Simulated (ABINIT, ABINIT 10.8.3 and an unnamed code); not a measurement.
# MgH2 (P4_2/mnm): one GW calculation in two programs

Wanted: a cross-check of GW on MgH2 (P4_2/mnm) between programs and kinds of potentials.

Program: ABINIT 10.8.3 and the unnamed code. Level of theory: PBE and many-body steps on it, plane waves. Results are calculated unless marked as measured.

This is a report of a sequence of runs, with most program output left out.

### Step 1. The starting structure

It takes space group P4_2/mnm (No. 136, tetragonal). The conventional cell has a = 4.517 Å, b = 4.517 Å, c = 3.020 Å, α = 90.00°, β = 90.00°, γ = 90.00°. Mg has 6 H at 1.95 Å nearest. Nearest to H lie 3 Mg at 1.95 Å. Farther neighbours are not listed.

The cell and positions come from the Crystallography Open Database and are kept as given unless a step says otherwise.

### Step 2. Empty states on the mesh, 4×4×4 mesh, 415 bands

This step: ABINIT 10.8.3; DFT, PBE, plane waves, norm-conserving pseudopotentials.

The sums over transitions need many empty states on a uniform mesh; this step solves for them.

Input file run.abi:

```
acell 3*1.0 Angstrom
rprim 
  4.516800000000 0.000000000000 0.000000000000
  0.000000000000 4.516800000000 0.000000000000
  0.000000000000 0.000000000000 3.020500000000
ntypat 2
znucl 12 1
natom 6
typat 1 1 2 2 2 2
xred 
  0.000000000000 0.000000000000 0.000000000000
  0.500000000000 0.500000000000 0.500000000000
  0.306000000000 0.306000000000 0.000000000000
  0.194000000000 0.806000000000 0.500000000000
  0.694000000000 0.694000000000 0.000000000000
  0.806000000000 0.194000000000 0.500000000000
pp_dirpath "pseudos"
pseudos "Mg.upf, H.upf"
ecut 38
ngkpt 4 4 4
nshiftk 1
shiftk 0 0 0
kptopt 1
chksymbreak 0
irdden 1
istwfk *1
nband 415
prtvol 0
optdriver 6
gwr_task "HDIAGO"
paral_kgb 0
occopt 1
indata_prefix "in"
outdata_prefix "out"
tmpdata_prefix "tmp"
```

Run with:

```console
$ OMP_NUM_THREADS=1 mpirun -n 4 abinit run.abi > log
```

This step gave:

- gap: 3.895 eV
- k of the valence top: 0.25, 0, 0
- k of the conduction bottom: 0.5, 0.5, 0.5
- least direct gap: 4.666 eV
- k points computed: 18
- lowest point of the top converged band, above the valence top: 191.7578 eV

On this mesh the gap is 3.895 eV.

The density comes from a self-consistent run that is not shown.

### Step 3. Screening, 4×4×4 mesh, 173 bands, screening to 176.9 eV

The RPA dielectric matrix is built and inverted for each q.

This step: RPA screening on PBE, plane waves, norm-conserving pseudopotentials.

Edit run.abi of step 2 so:

```diff
@@ -24,10 +24,11 @@
 chksymbreak 0
-irdden 1
 istwfk *1
-nband 415
-prtvol 0
-optdriver 6
-gwr_task "HDIAGO"
-paral_kgb 0
 occopt 1
+irdwfk 1
+optdriver 3
+nband 173
+ecuteps 6.5
+inclvkb 2
+awtr 1
+symchi 1
 indata_prefix "in"
```

This step gave:

```yaml
eps_infinity_with_local_fields_on_this_mesh_along_the_program_s_q_direction: 3.662
the_same_without_local_fields: 4.060
plasma_frequency: 23.17 eV
plane_waves_in_the_screening_matrix: 315
```

Local fields lower ε∞ by 10 %. On a Γ-centred mesh this coarse the value itself is usually too large, while a short band sum pulls it down.

### Step 4. ABINIT, norm-conserving, Godby-Needs plasmon pole

The self-energy is evaluated for the states that the input lists, and the levels follow from it, in one-shot runs by the linearised quasiparticle equation.

This step: G0W0 on PBE, plane waves, norm-conserving pseudopotentials.

Edit run.abi of step 3 so:

```diff
@@ -27,8 +27,21 @@
 irdwfk 1
-optdriver 3
+optdriver 4
 nband 173
+gwcalctyp 0
+ecutsigx 38
+symsigma 1
+nkptgw 4
+kptgw 
+  0.2500000000 0.0000000000 0.0000000000
+  0.5000000000 0.5000000000 0.5000000000
+  0.2500000000 0.2500000000 0.5000000000
+  0.0000000000 0.0000000000 0.0000000000
+bdgw 
+  11 14
+  11 14
+  11 14
+  10 14
 ecuteps 6.5
-inclvkb 2
-awtr 1
-symchi 1
+irdscr 1
+ppmodel 1
 indata_prefix "in"
```

Numbers from this step:

| Property | Result |
| --- | --- |
| G0W0 gap on the mesh | 5.936 eV |
| starting gap on the mesh | 3.895 eV |
| k of the valence top | 0.25, 0, 0 |
| k of the conduction bottom | 0.5, 0.5, 0.5 |
| Z at the valence top | 0.781 |
| Z at the conduction bottom | 0.821 |
| least direct G0W0 gap on the computed points | 6.748 eV |

The gap on the mesh goes from 3.90 eV to 5.94 eV, a correction of +2.04 eV.

### Step 5. Screening, 4×4×4 mesh, 173 bands, screening to 176.9 eV

This step: RPA screening on PBE, plane waves, norm-conserving pseudopotentials.

Edit run.abi of step 4 so:

```diff
@@ -27,21 +27,13 @@
 irdwfk 1
-optdriver 4
+optdriver 3
 nband 173
-gwcalctyp 0
-ecutsigx 38
-symsigma 1
-nkptgw 4
-kptgw 
-  0.2500000000 0.0000000000 0.0000000000
-  0.5000000000 0.5000000000 0.5000000000
-  0.2500000000 0.2500000000 0.5000000000
-  0.0000000000 0.0000000000 0.0000000000
-bdgw 
-  11 14
-  11 14
-  11 14
-  10 14
 ecuteps 6.5
-irdscr 1
-ppmodel 1
+inclvkb 2
+awtr 1
+symchi 1
+gwcalctyp 2
+nfreqre 16
+freqremax 40 eV
+nfreqim 8
+spmeth 0
 indata_prefix "in"
```

Numbers from this step:

```yaml
eps_infinity_with_local_fields_on_this_mesh_along_the_program_s_q_direction: 3.662
the_same_without_local_fields: 4.060
plasma_frequency: 23.17 eV
plane_waves_in_the_screening_matrix: 315
```

### Step 6. ABINIT, norm-conserving, contour deformation

This step: G0W0 on PBE, plane waves, norm-conserving pseudopotentials.

Edit run.abi of step 5 so:

```diff
@@ -27,13 +27,20 @@
 irdwfk 1
-optdriver 3
+optdriver 4
 nband 173
+gwcalctyp 2
+ecutsigx 38
+symsigma 1
+nkptgw 4
+kptgw 
+  0.2500000000 0.0000000000 0.0000000000
+  0.5000000000 0.5000000000 0.5000000000
+  0.2500000000 0.2500000000 0.5000000000
+  0.0000000000 0.0000000000 0.0000000000
+bdgw 
+  11 14
+  11 14
+  11 14
+  10 14
 ecuteps 6.5
-inclvkb 2
-awtr 1
-symchi 1
-gwcalctyp 2
-nfreqre 16
-freqremax 40 eV
-nfreqim 8
-spmeth 0
+irdscr 1
 indata_prefix "in"
```

This step gave:

```
G0W0 gap on the mesh                         : 5.915 eV
starting gap on the mesh                     : 3.895 eV
k of the valence top                         : 0.25, 0, 0
k of the conduction bottom                   : 0.5, 0.5, 0.5
Z at the valence top                         : 0.769
Z at the conduction bottom                   : 0.814
least direct G0W0 gap on the computed points : 6.724 eV
```

Against G0W0 in ABINIT (4×4×4 mesh, 173 bands, screening to 176.9 eV, Godby-Needs plasmon pole), the gap moves by −0.021 eV.

### Step 7. The unnamed code, norm-conserving, Godby-Needs plasmon pole

This step: unnamed code; G0W0 on PBE, plane waves, norm-conserving pseudopotentials.

G0W0 replaces the xc potential by the self-energy, built once from these orbitals. Only a window of levels is corrected, while the sums run over the empty bands that the input names.

Input file input.yaml:

```yaml
crystal:
  lattice:
    - [4.5168, 0.0, 0.0]
    - [0.0, 4.5168, 0.0]
    - [0.0, 0.0, 3.0205]
  atoms:
    - { symbol: Mg, position: [0.0, 0.0, 0.0] }
    - { symbol: Mg, position: [0.5, 0.5, 0.5] }
    - { symbol: H, position: [0.306, 0.306, 0.0] }
    - { symbol: H, position: [0.194, 0.806, 0.5] }
    - { symbol: H, position: [0.694, 0.694, 0.0] }
    - { symbol: H, position: [0.806, 0.194, 0.5] }
kpoints:
  mp_grid: { grid: [4, 4, 4] }
hamiltonian:
  xc: pbe
  pseudopotentials: { kind: nc, accuracy: standard }
scf:
  occupations: { method: fixed }
gw:
  n_empty_bands: 161
  ecut_chi: 176.87
  qp_bands: [v2, c2]
  qp_kpoints:
    - [0.25, 0.0, 0.0]
    - [0.5, 0.5, 0.5]
    - [0.25, 0.25, 0.5]
    - [0.0, 0.0, 0.0]
  screening: { model: godby_needs }
  pair_densities: pseudo
  plasmon_pole_fit_frequency: 23.1736
basis:
  ecutwfc: 1034.03
```

Run with:

```console
$ dft run input.yaml --threads 4 --pin off --max-ram 14745MiB --backend cpu --events-out ev --progress --plain --runs-dir out
```

It took 48 s on 4 threads; peak memory 0.86 GiB; 3 min of CPU time.

This step gave:

```yaml
g0w0_gap_on_the_mesh: 5.926 eV
starting_gap_on_the_mesh: 3.895 eV
z_at_the_valence_top: 0.7790
z_at_the_conduction_bottom: 0.8192
k_of_the_valence_top: 0, 0.25, 0
k_of_the_conduction_bottom: -0.5, -0.5, -0.5
gap_by_the_linearised_equation: 5.948 eV
```

Against G0W0 in ABINIT (4×4×4 mesh, 173 bands, screening to 176.9 eV, Godby-Needs plasmon pole), the gap moves by −0.010 eV.

### Step 8. The unnamed code, PAW, contour deformation

This step: G0W0 on PBE, plane waves, PAW.

Edit input.yaml of step 7 so:

```diff
@@ -16,3 +16,2 @@
   xc: pbe
-  pseudopotentials: { kind: nc, accuracy: standard }
 scf:
@@ -28,6 +27,2 @@
     - [0.0, 0.0, 0.0]
-  screening: { model: godby_needs }
-  pair_densities: pseudo
-  plasmon_pole_fit_frequency: 23.1736
-basis:
-  ecutwfc: 1034.03
+  screening: { model: contour_deformation }
```

It took 33 s on 4 threads; peak memory 0.49 GiB; 2.1 min of CPU time.

This step gave:

| Item | Value |
| --- | --- |
| G0W0 gap on the mesh | 5.947 eV |
| starting gap on the mesh | 3.908 eV |
| Z at the valence top | 0.7663 |
| Z at the conduction bottom | 0.8108 |
| k of the valence top | 0, 0.25, 0 |
| k of the conduction bottom | -0.5, -0.5, -0.5 |
| gap by the linearised equation | 5.980 eV |

Against G0W0 in ABINIT (4×4×4 mesh, 173 bands, screening to 176.9 eV, contour deformation), the gap moves by +0.032 eV.

### Step 9. The unnamed code, norm-conserving, contour deformation

This step: G0W0 on PBE, plane waves, norm-conserving pseudopotentials.

Edit input.yaml of step 8 so:

```diff
@@ -16,2 +16,3 @@
   xc: pbe
+  pseudopotentials: { kind: nc, accuracy: standard }
 scf:
@@ -28 +29,4 @@
   screening: { model: contour_deformation }
+  pair_densities: pseudo
+basis:
+  ecutwfc: 1034.03
```

Wall time 44 s (4 threads); peak memory 0.87 GiB; 2.9 min of CPU time.

This step gave:

- G0W0 gap on the mesh: 5.912 eV
- starting gap on the mesh: 3.895 eV
- k of the valence top: 0, 0.25, 0
- k of the conduction bottom: -0.5, -0.5, -0.5
- gap by the linearised equation: 5.944 eV

Against G0W0 in ABINIT (4×4×4 mesh, 173 bands, screening to 176.9 eV, contour deformation), the gap moves by −0.003 eV.

### Step 10. The runs together

Times are wall times on the hardware named with each run, good to a factor of about two.

| run | mesh | bands | screening cutoff (eV) | DFT gap (eV) | gap on the mesh (eV) | direct (eV) | ε∞ used | time |
| --- | --- | --- | --- | --- | --- | --- | --- | --- |
| ABINIT, norm-conserving, Godby-Needs plasmon pole | 4×4×4 | 173 | 176.9 | 3.895 | 5.936 | 6.748 | 3.66 | - |
| ABINIT, norm-conserving, contour deformation | 4×4×4 | 173 | 176.9 | 3.895 | 5.915 | 6.724 | 3.66 | - |
| unnamed code, norm-conserving, Godby-Needs plasmon pole | 4×4×4 | 173 | 176.87 | 3.895 | 5.926 | - | 3.66 | 48 s |
| unnamed code, PAW, contour deformation | 4×4×4 | 173 | 176.87 | 3.908 | 5.947 | - | 3.65 | 33 s |
| unnamed code, norm-conserving, contour deformation | 4×4×4 | 173 | 176.87 | 3.895 | 5.912 | - | 3.66 | 44 s |

### Step 11. Results

| Item | Value |
| --- | --- |
| ABINIT, norm-conserving, Godby-Needs plasmon pole | 5.936 eV |
| ABINIT, norm-conserving, contour deformation | 5.915 eV |
| unnamed code, norm-conserving, Godby-Needs plasmon pole | 5.926 eV |
| unnamed code, PAW, contour deformation | 5.947 eV |
| unnamed code, norm-conserving, contour deformation | 5.912 eV |
| known limits | not at the basis limit; coarse k mesh |

unnamed code, norm-conserving, Godby-Needs plasmon pole lies −0.010 eV from ABINIT, norm-conserving, Godby-Needs plasmon pole; the starts differ by −0.0001 eV and the shifts by −0.010 eV. The unnamed code solves the quasiparticle equation for its root while ABINIT linearises it; linearised, the unnamed code gives 5.948 eV, +0.012 eV from ABINIT. The unnamed code, PAW, contour deformation lies +0.032 eV from ABINIT, norm-conserving, contour deformation; the starts differ by +0.012 eV and the shifts by +0.019 eV. The unnamed code solves the quasiparticle equation for its root while ABINIT linearises it; linearised, the unnamed code gives 5.980 eV, +0.065 eV from ABINIT. The unnamed code, norm-conserving, contour deformation lies −0.003 eV from ABINIT, norm-conserving, contour deformation; the starts differ by −0.0001 eV and the shifts by −0.003 eV. The unnamed code solves the quasiparticle equation for its root while ABINIT linearises it; linearised, the unnamed code gives 5.944 eV, +0.029 eV from ABINIT. Rows with PAW differ in potentials and in the treatment of core-valence exchange; only pairs with norm-conserving files and the same frequency model test the programs themselves. The unnamed code builds its density on the GW mesh itself and its time holds the whole chain; ABINIT read a density from a denser mesh. Bands and cutoff are finite, so the gap is not at the basis limit. The miss can reach some tenths of an eV and take either sign; the mesh is an error of its own. A denser mesh or path gives a starting gap of 3.76 eV: the GW mesh misses a band edge, so its gaps are not the fundamental one. The 4×4×4 mesh is coarse for this cell (its supercell is 12 Å along the shortest edge). The RPA ε∞ on it, from the PBE start, is 3.66; such meshes misread the long-range screening, most where the gap is narrow.

[Paths, hosts, dates, memory and timing lines, banners, echoed tables and standing remarks are left out of the program output.]

[Logs are printed without paths, hosts, clocks, repeated set-up lines and the standing remarks that a program may print on its own settings, such as how far it seeks lower states.]

[Runs of the session that timed out or met a known fault of the program may be left out.]

[Hosts, paths, dates, database ids (printed as entryN), source tags and the programs' standing remarks are cut or masked in the printed files.]

[G0W0 gaps are taken among the corrected bands and points alone; a level outside them can change the order at an edge.]

[Where the unnamed code stands beside ABINIT at settings called matched, ABINIT's density can come from a denser mesh and the files from another edition; pairs whose starting gaps differed by over 0.03 eV were left out, so agreement reads better than it is.]
